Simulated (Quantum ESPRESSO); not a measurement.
# Angle-resolved view of monolayer InCl, part 7 of 7

Aim: the bands that angle-resolved photoemission would see on monolayer InCl, and the vacuum level.

Quantum ESPRESSO 7.5; DFT, PBEsol, plane waves, ultrasoft GBRV pseudopotentials, scalar-relativistic (the session's first sound run).

So far. Step 2 (The crystal that the slab is cut from): At this level the gap is 1.39 eV on the k-mesh of the self-consistent run, which can miss the band edges.

## 10. With spin–orbit coupling

Level of this step: DFT, PBEsol, plane waves, norm-conserving PseudoDojo pseudopotentials, with spin-orbit coupling (Quantum ESPRESSO).

The bands are solved at chosen points on the fixed potential.

File bands.in:

```
&control
  calculation = 'bands'
  prefix = 'pes'
  outdir = './tmp'
  pseudo_dir = './pp'
  verbosity = 'high'
/
&system
  ibrav = 0
  nat = 4
  ntyp = 2
  ecutwfc = 70.0
  ecutrho = 280.0
  occupations = 'smearing'
  nbnd = 56
  smearing = 'fd'
  degauss = 0.00147
  noncolin = .true.
  lspinorb = .true.
/
&electrons
  conv_thr = 4e-09
  mixing_beta = 0.3
  electron_maxstep = 120
  mixing_mode = 'local-TF'
  diago_full_acc = .true.
/
ATOMIC_SPECIES
In 114.8180 In.upf
Cl 35.4500 Cl.upf
CELL_PARAMETERS angstrom
 4.180565470 0.000000000 0.000000000
 0.000000000 4.111045920 0.000000000
 0.000000000 0.000000000 18.393075700
ATOMIC_POSITIONS crystal
In 0.760806440 0.000000000 0.597089190
Cl 0.255193560 0.500000000 0.555755080
Cl 0.755193560 0.000000000 0.444244920
In 0.260806440 0.500000000 0.402910810
K_POINTS crystal
61
 0.50000000 0.00000000 0.00000000 1
 0.46666667 0.00000000 0.00000000 1
 0.43333333 0.00000000 0.00000000 1
 0.40000000 0.00000000 0.00000000 1
 0.36666667 0.00000000 0.00000000 1
 0.33333333 0.00000000 0.00000000 1
 ! [... 53 more points ...]
 0.50000000 0.03333333 0.00000000 1
 0.50000000 0.00000000 0.00000000 1
```

The run is started by

```sh
$ OMP_NUM_THREADS=1 mpirun -n 8 pw.x -nk 8 -in bands.in > bands.out
```

What it wrote:

```text
[banner, memory and clock lines left out]
Program PWSCF v.7.5 starts

          URL

     Atomic positions and unit cell read from directory:
     ./tmp/pes.save/

     Message from routine setup:
     using ibrav=0 with symmetry is DISCOURAGED, use correct ibrav instead

     G-vector sticks info

     bravais-lattice index     =            0
     lattice parameter (alat)  =       7.9001  a.u.
     unit-cell volume          =    2133.2331 (a.u.)^3
     number of atoms/cell      =            4
     number of atomic types    =            2
     number of electrons       =        40.00
     number of Kohn-Sham states=           56
     kinetic-energy cutoff     =      70.0000  Ry
     charge density cutoff     =     280.0000  Ry
     Exchange-correlation= PBESOL
                           (   1   4  10   8   0   0   0)
     Non magnetic calculation with spin-orbit

     celldm(1)=   7.900124  celldm(2)=   0.000000  celldm(3)=   0.000000
     celldm(4)=   0.000000  celldm(5)=   0.000000  celldm(6)=   0.000000

     crystal axes: (cart. coord. in units of alat)
               a(1) = (   1.000000   0.000000   0.000000 )
               a(2) = (   0.000000   0.983371   0.000000 )
               a(3) = (   0.000000   0.000000   4.399662 )

     reciprocal axes: (cart. coord. in units 2 pi/alat)
               b(1) = (  1.000000  0.000000  0.000000 )
               b(2) = (  0.000000  1.016910  0.000000 )
               b(3) = (  0.000000  0.000000  0.227290 )

     PseudoPot. # 1 for In read from file:
     ./pp/In.upf
     Pseudo is Norm-conserving + core correction, Zval = 13.0
     Generated using ONCVPSP code by D. R. Hamann
     Using radial grid of 1986 points, 10 beta functions with:
                l(1) =   0
                l(2) =   0
                l(3) =   1
                l(4) =   1
                l(5) =   1
                l(6) =   1
                l(7) =   2
                l(8) =   2
                l(9) =   2
               l(10) =   2

     PseudoPot. # 2 for Cl read from file:
     ./pp/Cl.upf
     Pseudo is Norm-conserving + core correction, Zval =  7.0
     Generated using ONCVPSP code by D. R. Hamann
     Using radial grid of 1028 points, 10 beta functions with:
                l(1) =   0
                l(2) =   0
                l(3) =   1
                l(4) =   1
                l(5) =   1
                l(6) =   1
                l(7) =   2
                l(8) =   2
                l(9) =   2
               l(10) =   2

     atomic species   valence    mass     pseudopotential
     In               13.00   114.81800     In( 1.00)
     Cl                7.00    35.45000     Cl( 1.00)

      4 Sym. Ops. (no inversion) found ( 2 have fractional translation)

                                    s                        frac. trans.

      isym =  1     identity

 cryst.   s( 1) = (     1          0          0      )
                  (     0          1          0      )
                  (     0          0          1      )

 cart.    s( 1) = (  1.0000000  0.0000000  0.0000000 )
                  (  0.0000000  1.0000000  0.0000000 )
                  (  0.0000000  0.0000000  1.0000000 )

      isym =  2     180 deg rotation - cart. axis [1,0,0]

 cryst.   s( 2) = (     1          0          0      )    f =(  0.5000000 )
                  (     0         -1          0      )       (  0.5000000 )
                  (     0          0         -1      )       (  0.0000000 )

 cart.    s( 2) = (  1.0000000  0.0000000  0.0000000 )    f =(  0.5000000 )
                  (  0.0000000 -1.0000000  0.0000000 )       (  0.4916854 )
                  (  0.0000000  0.0000000 -1.0000000 )       (  0.0000000 )

      isym =  3     inv. 180 deg rotation - cart. axis [0,0,1]

 cryst.   s( 3) = (     1          0          0      )    f =(  0.5000000 )
                  (     0          1          0      )       ( -0.5000000 )
                  (     0          0         -1      )       (  0.0000000 )

 cart.    s( 3) = (  1.0000000  0.0000000  0.0000000 )    f =(  0.5000000 )
                  (  0.0000000  1.0000000  0.0000000 )       ( -0.4916854 )
                  (  0.0000000  0.0000000 -1.0000000 )       (  0.0000000 )

      isym =  4     inv. 180 deg rotation - cart. axis [0,1,0]

 cryst.   s( 4) = (     1          0          0      )
                  (     0         -1          0      )
                  (     0          0          1      )

 cart.    s( 4) = (  1.0000000  0.0000000  0.0000000 )
                  (  0.0000000 -1.0000000  0.0000000 )
                  (  0.0000000  0.0000000  1.0000000 )

   Cartesian axes

     site n.     atom                  positions (alat units)
         1        In     tau(   1) = (   0.7608064   0.0000000   2.6269907  )
         2        Cl     tau(   2) = (   0.2551936   0.4916854   2.4451346  )
         3        Cl     tau(   3) = (   0.7551936   0.0000000   1.9545276  )
         4        In     tau(   4) = (   0.2608064   0.4916854   1.7726714  )

   Crystallographic axes

     site n.     atom                  positions (cryst. coord.)
         1        In     tau(   1) = (  0.7608064  0.0000000  0.5970892  )
         2        Cl     tau(   2) = (  0.2551936  0.5000000  0.5557551  )
         3        Cl     tau(   3) = (  0.7551936  0.0000000  0.4442449  )
         4        In     tau(   4) = (  0.2608064  0.5000000  0.4029108  )

     number of k points=    61  Fermi-Dirac smearing, width (Ry)=  0.0015
                       cart. coord. in units 2pi/alat
        k(    1) = (   0.5000000   0.0000000   0.0000000), wk =   0.0163934
        k(    2) = (   0.4666667   0.0000000   0.0000000), wk =   0.0163934
        k(    3) = (   0.4333333   0.0000000   0.0000000), wk =   0.0163934
        k(    4) = (   0.4000000   0.0000000   0.0000000), wk =   0.0163934
        k(    5) = (   0.3666667   0.0000000   0.0000000), wk =   0.0163934
        k(    6) = (   0.3333333   0.0000000   0.0000000), wk =   0.0163934
        k(    7) = (   0.3000000   0.0000000   0.0000000), wk =   0.0163934
        k(    8) = (   0.2666667   0.0000000   0.0000000), wk =   0.0163934
        k(    9) = (   0.2333333   0.0000000   0.0000000), wk =   0.0163934
        k(   10) = (   0.2000000   0.0000000   0.0000000), wk =   0.0163934
        k(   11) = (   0.1666667   0.0000000   0.0000000), wk =   0.0163934
        k(   12) = (   0.1333333   0.0000000   0.0000000), wk =   0.0163934
        k(   13) = (   0.1000000   0.0000000   0.0000000), wk =   0.0163934
        k(   14) = (   0.0666667   0.0000000   0.0000000), wk =   0.0163934
        k(   15) = (   0.0333333   0.0000000   0.0000000), wk =   0.0163934
        k(   16) = (   0.0000000   0.0000000   0.0000000), wk =   0.0163934
[...]
cryst. coord.
[...]
k(   54) = (   0.5000000   0.2333333   0.0000000), wk =   0.0163934
        k(   55) = (   0.5000000   0.2000000   0.0000000), wk =   0.0163934
        k(   56) = (   0.5000000   0.1666667   0.0000000), wk =   0.0163934
        k(   57) = (   0.5000000   0.1333333   0.0000000), wk =   0.0163934
        k(   58) = (   0.5000000   0.1000000   0.0000000), wk =   0.0163934
        k(   59) = (   0.5000000   0.0666667   0.0000000), wk =   0.0163934
        k(   60) = (   0.5000000   0.0333333   0.0000000), wk =   0.0163934
        k(   61) = (   0.5000000   0.0000000   0.0000000), wk =   0.0163934

     Dense  grid:   168799 G-vectors     FFT dimensions: (  48,  48, 192)

     Dynamical RAM for                 wfc:      36.06 MB

     Dynamical RAM for     wfc (w. buffer):      36.06 MB

     Dynamical RAM for           str. fact:       5.15 MB

     Dynamical RAM for           local pot:       0.00 MB

     Dynamical RAM for          nlocal pot:      43.78 MB

     Dynamical RAM for                qrad:       7.04 MB

     Dynamical RAM for          rho,v,vnew:      71.41 MB

     Dynamical RAM for           G-vectors:      10.95 MB

     Dynamical RAM for          h,s,v(r/c):       0.57 MB

     Dynamical RAM for          <psi|beta>:       0.23 MB

     Dynamical RAM for                 psi:      72.11 MB

     Dynamical RAM for                hpsi:      72.11 MB

     Dynamical RAM for      wfcinit/wfcrot:      54.16 MB

     The potential is recalculated from file :
     ./tmp/pes.save/charge-density

     Starting wfcs are   52 randomized atomic wfcs +    4 random wfcs

     Band Structure Calculation
     Davidson diagonalization with overlap

     Computing kpt #:     1  of     8 on this pool

     Computing kpt #:     2  of     8 on this pool

     Computing kpt #:     3  of     8 on this pool

     Computing kpt #:     4  of     8 on this pool

     Computing kpt #:     5  of     8 on this pool

     Computing kpt #:     6  of     8 on this pool

     Computing kpt #:     7  of     8 on this pool

     Computing kpt #:     8  of     8 on this pool

     ethr =  1.00E-11,  avg # of iterations = 61.8

     End of band structure calculation

          k = 0.5000 0.0000 0.0000 ( 21082 PWs)   bands (ev):

   -16.0098 -16.0098 -16.0098 -16.0098 -15.0344 -15.0344 -15.0344 -15.0344
   -14.9746 -14.9746 -14.9746 -14.9746 -14.1862 -14.1862 -14.1862 -14.1862
   -14.1601 -14.1601 -14.1601 -14.1601 -14.1176 -14.1176 -14.1176 -14.1176
    -6.7152  -6.7152  -6.7152  -6.7152  -4.0340  -4.0340  -4.0340  -4.0340
    -3.8078  -3.8078  -3.8078  -3.8078  -1.5967  -1.5967  -1.5967  -1.5967
     1.2406   1.2406   1.2406   1.2406   3.1965   3.1965   3.1965   3.1965
     3.6863   3.6863   3.6863   3.6863   4.9601   4.9601   4.9601   4.9601

          k = 0.4667 0.0000 0.0000 ( 21101 PWs)   bands (ev):

   -16.0335 -16.0335 -15.9890 -15.9890 -15.0348 -15.0348 -15.0340 -15.0340
   -14.9827 -14.9827 -14.9661 -14.9661 -14.1870 -14.1870 -14.1855 -14.1855
   -14.1610 -14.1610 -14.1593 -14.1593 -14.1249 -14.1249 -14.1099 -14.1099
    -6.7559  -6.7559  -6.6539  -6.6539  -4.0889  -4.0889  -3.9927  -3.9927
    -3.8636  -3.8636  -3.7585  -3.7585  -1.6412  -1.6412  -1.5725  -1.5725
     1.1613   1.1613   1.3727   1.3727   3.0540   3.0540   3.2964   3.2964
     3.6282   3.6282   3.7664   3.7664   4.8990   4.8990   5.0482   5.0482

          k = 0.4333 0.0000 0.0000 ( 21099 PWs)   bands (ev):

   -16.0598 -16.0598 -15.9714 -15.9714 -15.0352 -15.0352 -15.0335 -15.0335
   -14.9905 -14.9905 -14.9577 -14.9577 -14.1877 -14.1877 -14.1849 -14.1849
[...]
k = 0.4000 0.0000 0.0000 ( 21135 PWs)   bands (ev):

[...]
k = 0.3667 0.0000 0.0000 ( 21131 PWs)   bands (ev):

[...]
k = 0.3333 0.0000 0.0000 ( 21067 PWs)   bands (ev):

[...]
k = 0.3000 0.0000 0.0000 ( 21087 PWs)   bands (ev):

[...]
k = 0.2667 0.0000 0.0000 ( 21083 PWs)   bands (ev):

[...]
k = 0.2333 0.0000 0.0000 ( 21077 PWs)   bands (ev):

[...]
k = 0.2000 0.0000 0.0000 ( 21083 PWs)   bands (ev):

[...]
k = 0.1667 0.0000 0.0000 ( 21149 PWs)   bands (ev):

[...]
k = 0.1333 0.0000 0.0000 ( 21153 PWs)   bands (ev):

[...]
k = 0.1000 0.0000 0.0000 ( 21151 PWs)   bands (ev):

[...]
k = 0.0667 0.0000 0.0000 ( 21163 PWs)   bands (ev):

[...]
k = 0.0333 0.0000 0.0000 ( 21153 PWs)   bands (ev):

[...]
k = 0.0000 0.0000 0.0000 ( 21165 PWs)   bands (ev):

[...]
k = 0.5000 0.2373 0.0000 ( 21046 PWs)   bands (ev):

[...]
k = 0.5000 0.2034 0.0000 ( 21062 PWs)   bands (ev):

[...]
k = 0.5000 0.1695 0.0000 ( 21068 PWs)   bands (ev):

[...]
k = 0.5000 0.1356 0.0000 ( 21066 PWs)   bands (ev):

[...]
k = 0.5000 0.1017 0.0000 ( 21058 PWs)   bands (ev):

[...]
k = 0.5000 0.0678 0.0000 ( 21084 PWs)   bands (ev):

[...]
k = 0.5000 0.0339 0.0000 ( 21094 PWs)   bands (ev):

[...]
3.6543   3.6543   3.7975   3.7975   4.9725   4.9725   4.9735   4.9735

          k = 0.5000 0.0000 0.0000 ( 21082 PWs)   bands (ev):

   -16.0098 -16.0098 -16.0098 -16.0098 -15.0344 -15.0344 -15.0344 -15.0344
   -14.9746 -14.9746 -14.9746 -14.9746 -14.1862 -14.1862 -14.1862 -14.1862
   -14.1601 -14.1601 -14.1601 -14.1601 -14.1176 -14.1176 -14.1176 -14.1176
    -6.7152  -6.7152  -6.7152  -6.7152  -4.0340  -4.0340  -4.0340  -4.0340
    -3.8078  -3.8078  -3.8078  -3.8078  -1.5967  -1.5967  -1.5967  -1.5967
     1.2406   1.2406   1.2406   1.2406   3.1965   3.1965   3.1965   3.1965
     3.6863   3.6863   3.6863   3.6863   4.9601   4.9601   4.9601   4.9601

     XML data file, pseudopotentials, collected wavefunctions

                                        0.00s GPU  (     444 calls)
```

It took 6.6 min on 8 MPI ranks of Arm Neoverse V2, shared host; 53 min of CPU time.

This step gave:

```
gap on the path              : 2.603 eV
least direct gap on the path : 2.612 eV
valence top on path          : 0.0203 eV
```

Electronic bands along the path, in eV, zero at the valence-band maximum; v1 is the highest filled band, c1 the lowest empty one:

| point | v4 | v3 | v2 | v1 | c1 | c2 | c3 | c4 |
| --- | --- | --- | --- | --- | --- | --- | --- | --- |
| X | -0.01 | -0.01 | -0.01 | -0.01 | 2.82 | 2.82 | 2.82 | 2.82 |
| 0.47 of the way | -0.58 | -0.58 | -0.25 | -0.25 | 3.40 | 3.40 | 3.58 | 3.58 |
| Γ | -2.08 | -2.08 | -0.18 | -0.18 | 2.86 | 2.86 | 3.72 | 3.72 |
| 0.53 of the way | -0.60 | -0.60 | -0.23 | -0.23 | 3.39 | 3.40 | 3.59 | 3.59 |
| Y | 0.00 | 0.00 | 0.00 | 0.00 | 2.71 | 2.71 | 2.71 | 2.71 |
| 0.47 of the way | -0.47 | -0.47 | -0.44 | -0.44 | 3.21 | 3.21 | 3.29 | 3.29 |
| S | -1.00 | -1.00 | -1.00 | -1.00 | 4.24 | 4.24 | 4.24 | 4.24 |
| 0.47 of the way | -0.58 | -0.58 | -0.55 | -0.55 | 3.39 | 3.39 | 3.51 | 3.51 |
| X | -0.01 | -0.01 | -0.01 | -0.01 | 2.82 | 2.82 | 2.82 | 2.82 |

The path shows a nearly direct (within 0.01 eV) gap of 2.60 eV (valence top between Γ and Y, conduction bottom between Γ and Y).

## 11. Results

```
ionisation potential          : 5.20 eV
electron affinity (Kohn–Sham) : 2.58 eV
```

**Reading.** The valence top of monolayer InCl lies 5.20 eV below the vacuum and the lowest empty level 2.58 eV without spin–orbit coupling (5.20 and 2.60 eV with it). The gap on the path is direct at a point between Γ and Y; with spin–orbit coupling it is nearly direct (the least direct gap, at a point between Γ and Y, is within 0.03 eV), 2.60 eV. The scalar-relativistic gap is 1.34 eV wider than in the crystal as given, the usual direction, since the bands that disperse along the stacking narrow in few sheets; relaxation of the sheet may add to it. At 21.2 eV the valence spectrum has its highest listed peaks within 10.8 eV at 0.3 eV (Cl 3p), 2.4 eV (Cl 3p) and 4.6 eV (Cl 3p). At 1486.7 eV the valence spectrum has its highest listed peak within 13 eV at 12.9 eV (In 4d). The shell named is the one with most of the intensity, cross sections included, not always the one with most states there. In the main run, from 1486.7 eV towards hard X-rays the In 5s share grows by 17 points, as its cross section falls more slowly with photon energy than those of the shells it gains on. The structure comes from a computed Materials Project entry, not from a measurement. Where the k-mesh misses a band edge that the path finds, ionisation potential and affinity are moved to the path's edges (steps: bands potential and soc potential). Semilocal functionals put filled localised shells such as In 4d too near the top of the filled states. The affinity uses the Kohn–Sham gap, which is too small, so the true affinity is lower and the true ionisation potential usually higher.

[Logs are printed without paths, hosts, clocks, repeated set-up lines and the standing remarks that a program may print on its own settings, such as how far it seeks lower states.]

[Hosts, paths, dates, database ids (printed as entryN), source tags and the programs' standing remarks are cut or masked in the printed files.]

[Maps of the electrostatic potential energy from the unnamed code leave out the sawtooth potential of an applied field or a dipole correction, so their vacuum need not be flat; work functions include it.]
